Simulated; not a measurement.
# Cubic perovskite-type KMgH3, displaced supercell (135 atoms): cheaper and dearer calculations compared, part 3 of 3

One fixed geometry of cubic perovskite-type KMgH3, displaced supercell (135 atoms) is solved on a ladder of settings. A setting counts as converged where the r.m.s. difference of forces stays under 1 % of the r.m.s. force.

Kohn-Sham DFT, PBE, PAW (set soft_2), plane waves.

The cell: 27 K, 27 Mg and 81 H. The Brillouin zone is sampled at Γ only, in a cell whose shortest periodic width is 12 Å.

So far. Step 6 (Functional revPBE): Forces differ from the reference by 4.6 meV/Å r.m.s., 2.3 % of their size; the pressure by +1.4 GPa and the gap by +0.15 eV. Step 7 (Another setting: scf.n_extra_bands = 32): Forces differ from the reference by 0.003 meV/Å r.m.s., 0.0016 % of their size.

### Step 9. What the reference run shows

With the settings judged, the reference run is read for its physics.

Length of the force by element:

```
element  coordination  atoms  mean length of the force (eV/Å)  spread   least   most
      H           all     81                            0.234   0.124  0.0606  0.781
      K           all     27                            0.263  0.0995   0.107  0.506
     Mg           all     27                            0.503   0.229   0.139   1.14
```

Intrinsic-atomic-orbital charges by element:

```csv
element,coordination,atoms,mean charge (e),spread,least,most
H,all,81,-0.695,0.003,-0.701,-0.686
K,all,27,0.674,0.0029,0.668,0.682
Mg,all,27,1.41,0.0045,1.40,1.42
```

Density of states as counts of states in windows of 1 eV (from the Fermi level), total and the larger projections:

```csv
from (eV),to (eV),total,H s,Mg s,K s,K p
-18,-13,0.0,0.0,0.0,0.0,0.0
-13,-12,160.8,1.3,0.5,0.4,158.6
-12,-11,1.2,0.0,0.0,0.0,1.2
-11,-6,0.0,0.0,0.0,0.0,0.0
-6,-5,2.0,0.8,0.5,0.7,0.0
-5,-4,12.1,6.2,3.1,2.3,0.4
-4,-3,34.6,21.8,8.6,3.0,1.0
-3,-2,7.5,5.7,1.2,0.5,0.1
-2,-1,87.7,80.4,1.7,2.3,0.6
-1,0,13.5,12.8,0.1,0.1,0.0
0,1,4.6,4.5,0.0,0.0,0.0
1,3,0.0,0.0,0.0,0.0,0.0
3,4,16.0,1.3,9.6,3.5,0.0
4,5,23.5,1.7,2.1,9.8,0.0
```

With fixed occupations the program's Fermi level is the highest filled level; weight inside the gap is the broadening of levels at its edges.

The stored curve holds about 324 of the 594 electrons; the rest, give or take the few that broadening carries across the Fermi level, lie in deeper levels below its range.

The levels nearest the highest filled one (over half full), pooled over k-points and spins:

```csv
level less the highest filled one (eV),occupation
-0.121,2
-0.111,2
-0.0798,2
-0.0508,2
-0.0184,2
0,2
3.48,0
3.55,0
3.56,0
3.58,0
3.62,0
3.62,0
```

Valence density in the ac plane at fractional y = 0.159, with atoms of Mg and H within 0.2 Å of it. It is the smooth field of the valence electrons, not physical close to the nuclei.

Values in e/Å³, 13 rows by 16 columns, each cell a mean:
```
 0  0  0  0  0  0  0  0  0  0  0  0  0  0  0  0
 0  0  5  2  0  0  0  2  5  0  1  0  1  5  0  0
 1  0  7  3  0  1  0  3  6  0  1  0  1  8  1  0
 0  0  0  0  0  0  0  0  0  0  0  0  0  0  0  0
 0  0  1  0  0  0  0  0  1  0  0  0  0  1  0  0
 0  0  1  0  0  0  0  0  1  0  0  0  0  1  0  0
 1  0 11  4  0  1  0  5 10  0  1  0  1 12  1  1
 0  0  0  0  0  0  0  0  0  0  0  0  0  0  0  0
 0  0  1  0  0  0  0  0  1  0  0  0  0  1  0  0
 0  0  0  0  0  0  0  0  0  0  0  0  0  0  0  0
 1  0 12  3  0  1  0  7  7  0  1  0  1 11  1  1
 0  0  1  0  0  0  0  1  1  0  0  0  0  2  0  0
 0  0  1  0  0  0  0  0  1  0  0  0  0  1  0  0
```
Columns run along a (12.1 Å), rows up along c (12.1 Å). Atoms in or near the plane, at fractional coordinates: Mg at (0.16, 0.17), H at (0.16, 0.00), H at (0.00, 0.17), Mg at (0.16, 0.50), H at (0.17, 0.33), H at (0.00, 0.50), Mg at (0.17, 0.83), H at (0.17, 0.67), H at (0.00, 0.83), Mg at (0.49, 0.17), H at (0.50, 0.01), H at (0.32, 0.17), Mg at (0.50, 0.50), H at (0.50, 0.33) and more.

Electrostatic potential energy in the ac plane at fractional y = 0.159, with atoms of Mg and H within 0.2 Å of it. With pseudopotentials it is smooth inside the atoms' cores, unlike the true potential.

Ten even steps from '0' (-58 eV) to '9' (7 eV), each cell a mean:
```
9999978999999999889999999999689999
9999999999999999999999999999999999
9998755799999998646899999987568999
4898300489857986001798459972016897
6898411589868997213799789973126898
9999877899999999878999999998778999
9999999999999999999999999999999999
9999965999999999648999999998579999
9999977999999999879999999999689999
9999999999999999999999999999999999
9998756799999998657899999987568999
5897300489846985102799549972006896
7998411589978986203799879973126897
9999878899999998778999999998788999
9999999999999999999999999999999999
9999955999999999648999999998469999
9999977999999999869999999999789999
9999988999999999999999999999999999
9998645799999987557899999987568999
4897100589648983003899559973005896
7998423789879985215899779984126898
9999888999999998778999999998778999
9999999999999999989999999999999999
9999846999999999548999999998479999
```
Columns run along a (12.1 Å; values clipped at the 3rd and 97th percentile), rows up along c (12.1 Å). Atoms in or near the plane, at fractional coordinates: Mg at (0.16, 0.17), H at (0.16, 0.00), H at (0.00, 0.17), Mg at (0.16, 0.50), H at (0.17, 0.33), H at (0.00, 0.50), Mg at (0.17, 0.83), H at (0.17, 0.67), H at (0.00, 0.83), Mg at (0.49, 0.17), H at (0.50, 0.01), H at (0.32, 0.17), Mg at (0.50, 0.50), H at (0.50, 0.33) and more.

Mean intrinsic-atomic-orbital charges: H -0.69, K +0.67, Mg +1.41 e. The largest share in the top eV of filled states is H s (98 % of the projected weight), and in the lowest eV of empty states Mg s (65 % of the projected weight).

### Step 10. Local order

These statistics describe the geometry on which the runs were made.

Density 1.69 g/cm³, 13.04 Å³ an atom.

g(r), total and by pair (bins of 0.2 Å):

```
r (Å)  total   H-H    H-K   H-Mg   K-K  K-Mg  Mg-Mg
 1.80   0.11  0.00   0.00   0.47  0.00  0.00   0.00
 2.00   2.77  0.00   0.00  11.54  0.00  0.00   0.00
 2.20   0.20  0.00   0.00   0.84  0.00  0.00   0.00
 2.40   0.00  0.00   0.00   0.00  0.00  0.00   0.00
 2.60   0.03  0.03   0.09   0.00  0.00  0.00   0.00
 2.80   4.95  7.04  10.11   0.00  0.00  0.00   0.00
 3.00   1.17  1.50   2.61   0.00  0.00  0.00   0.00
 3.20   0.01  0.00   0.00   0.00  0.00  0.18   0.00
 3.40   0.78  0.00   0.00   0.00  0.00  9.70   0.00
 3.60   0.57  0.00   0.00   0.00  0.00  7.22   0.00
 3.80   0.07  0.10   0.00   0.00  0.51  0.00   0.38
 4.00   1.59  2.74   0.00   0.00  7.40  0.00   7.88
 4.20   0.26  0.37   0.00   0.00  1.69  0.00   1.34
 4.40   1.22  0.00   0.00   5.08  0.00  0.00   0.00
 4.60   1.24  0.00   0.00   5.17  0.00  0.00   0.00
 4.80   1.40  1.89   2.98   0.00  0.00  0.00   0.00
 5.00   2.69  3.81   5.52   0.00  0.00  0.00   0.00
 5.20   0.01  0.01   0.05   0.00  0.00  0.00   0.00
 5.40   0.01  0.00   0.00   0.00  0.13  0.00   0.00
 5.60   1.05  1.75   0.00   0.00  5.08  0.00   5.31
 5.80   0.90  1.46   0.00   0.14  4.40  0.00   4.29
 6.00   1.39  0.00   0.00   5.79  0.00  0.00   0.00
 6.20   0.68  0.50   0.87   1.20  0.00  0.00   0.00
 6.40   2.04  2.87   4.12   0.00  0.00  0.11   0.00
 6.60   0.75  0.04   0.13   0.00  0.00  8.79   0.00
 6.80   0.53  0.20   0.00   0.00  0.90  5.04   0.61
 7.00   0.71  1.20   0.00   0.03  3.11  0.02   3.55
 7.20   0.72  0.03   0.01   2.89  0.26  0.00   0.11
```

Bonds by pair of elements; cutoffs follow the first minimum of g(r), held within bounds set by covalent radii, and pairs that aren't listed don't count as bonded:

```csv
pair A-B,cutoff (Å),bonds,mean length (Å),spread (Å),shortest (Å),B about A,A about B
H-K,3.38,324,2.85,0.071,2.68,4,12
H-Mg,2.49,162,2.02,0.061,1.83,2,6
```

How many atoms have how many bonded neighbours:

```
element  mean   6  12
      H     6  81   0
      K    12   0  27
     Mg     6  27   0
```

Bond angles, per cent of each kind in bins of 5°:

```csv
angle (°),K-H-Mg,K-H-K,H-Mg-H,Mg-H-Mg
80–85,1.1,0.0,3.5,0.0
85–90,49.5,33.7,36.5,0.0
90–95,48.0,32.3,38.0,0.0
95–100,1.4,0.6,2.0,0.0
100–105,0.0,0.0,0.0,0.0
105–110,0.0,0.0,0.0,0.0
110–115,0.0,0.0,0.0,0.0
115–120,0.0,0.0,0.0,0.0
120–125,0.0,0.0,0.0,0.0
125–130,0.0,0.0,0.0,0.0
130–135,0.0,0.0,0.0,0.0
135–140,0.0,0.0,0.0,0.0
140–145,0.0,0.0,0.0,0.0
145–150,0.0,0.0,0.0,0.0
150–155,0.0,0.0,0.0,0.0
155–160,0.0,0.0,0.0,0.0
160–165,0.0,0.0,0.0,0.0
165–170,0.0,0.0,0.5,2.5
170–175,0.0,3.3,5.4,21.0
175–180,0.0,30.0,14.1,76.5
```

Bond angles (no mean is given where the spread exceeds 20°):

| angle | count | mean (°) | spread (°) |
| --- | --- | --- | --- |
| K-H-Mg | 648 | 90 | 2.3 |
| K-H-K | 486 | - | - |
| H-Mg-H | 405 | - | - |
| Mg-H-Mg | 81 | 176 | 2.1 |

First main peaks of g(r), for some of the pairs, lie near 2.84 Å (H-H), 2.84 Å (H-K), 2.01 Å (H-Mg), 4.03 Å (K-K), 3.49 Å (K-Mg) and 4.02 Å (Mg-Mg). With the cutoffs above, all H atoms have 6, all K atoms have 12 and all Mg atoms have 6 bonded neighbours. The K-H-Mg angle averages 90° with a spread of 2°.

Local excerpt of 8 atoms (numbers count through the whole input) about Mg77, which bears the longest force; x, y, z are measured from there.

```csv
atom,x,y,z,distance (Å),bonds,intrinsic-atomic-orbital charge (e),Fx,Fy,Fz (eV/Å)
Mg77,0.00,0.00,0.00,0.00,6,1.41,-0.571,-0.714,-0.672
H83,-0.06,-0.04,1.89,1.89,6,-0.70,-0.030,-0.091,0.445
H124,1.89,-0.04,-0.05,1.89,6,-0.70,0.432,-0.118,0.007
H50,-0.01,1.90,-0.07,1.90,6,-0.70,-0.182,0.260,0.067
H80,-0.11,-2.07,-0.09,2.07,6,-0.70,0.103,-0.153,0.141
H79,-2.10,-0.10,-0.04,2.11,6,-0.69,0.165,0.110,0.049
H78,-0.03,-0.12,-2.14,2.14,6,-0.70,-0.058,0.083,0.298
K96,1.85,1.86,1.95,3.27,12,0.68,0.444,0.163,0.031
```

The column of bonds counts only the pairs H-K within 3.38 Å, H-Mg within 2.49 Å; other neighbours, such as metal atoms beside each other in a compound, aren't counted, and periodic images can show an atom twice.

### Step 11. Summary of results

```
free energy per atom                             : -702.0904 eV/atom
density                                          : 1.692 g/cm³
pressure                                         : 0.171 GPa
r.m.s. force component                           : 0.1991 eV/Å
gap (highest filled to lowest empty level) : 3.484 eV
wall time of the 6 DFT runs                      : 89 s
```

No finished run tests a higher cutoff or a denser k-mesh on its own, so convergence there is open. Of the numerical variants, scf.n_extra_bands = 32 (0.0016 %) and support functions high (0.079 %) stay within 1 % of the reference; cutoff 250 eV (1.6 %) lies over 1 %. The change to functional revPBE moves the forces by 4.6 meV/Å r.m.s. (2.3 %). At 135 atoms the run with support functions high takes roughly 11 times the time of plane waves (whose run also made extra analyses, so the like-for-like ratio is larger), in 13 SCF cycles against 7. Differences between support functions and plane waves include what basis error the plane-wave run still has.

The highest filled and lowest empty levels differ by 3.48 eV at Γ alone; the mesh holds the band edges only if they fold onto it, so the gap at this level can be narrower or closed, while semilocal functionals tend to narrow gaps against experiment. With the cutoffs above, all H atoms have 6, all K atoms have 12 and all Mg atoms have 6 bonded neighbours.

What to keep in mind: In the spin-polarised runs the search for a state of lower energy was switched off. The geometry starts from published positions, was displaced at random and isn't relaxed at this level: its force components are 0.20 eV/Å r.m.s. Charged cells carry a uniform neutralising background, with no correction for images.

Wall times in the study that this comes from, which may hold more runs than are used here (KMgH3, 135 atoms, k-mesh 1×1×1), all on 8 threads of AMD EPYC 9R45 (Zen 5), shared host:

| run | level | charge | cutoff | runs | wall time |
| --- | --- | --- | --- | --- | --- |
| SCF and DOS | PBE | 0 | 420 eV | 2 | 4 to 5.2 s each |
| SCF and DOS (altered settings) | PBE | 0 | 250 eV | 1 | 2.7 s |
| SCF and DOS | PBE, high-accuracy support functions | 0 | 420 eV | 1 | 60 s |
| SCF and DOS | PBE, spin-polarised | +1 | 420 eV | 1 | 12 s |
| SCF and DOS | revPBE | 0 | 420 eV | 1 | 4.9 s |

[Logs are printed without paths, hosts, clocks, repeated set-up lines and the standing remarks that a program may print on its own settings, such as how far it seeks lower states.]

[Hosts, paths, dates, database ids (printed as entryN), source tags and the programs' standing remarks are cut or masked in the printed files.]
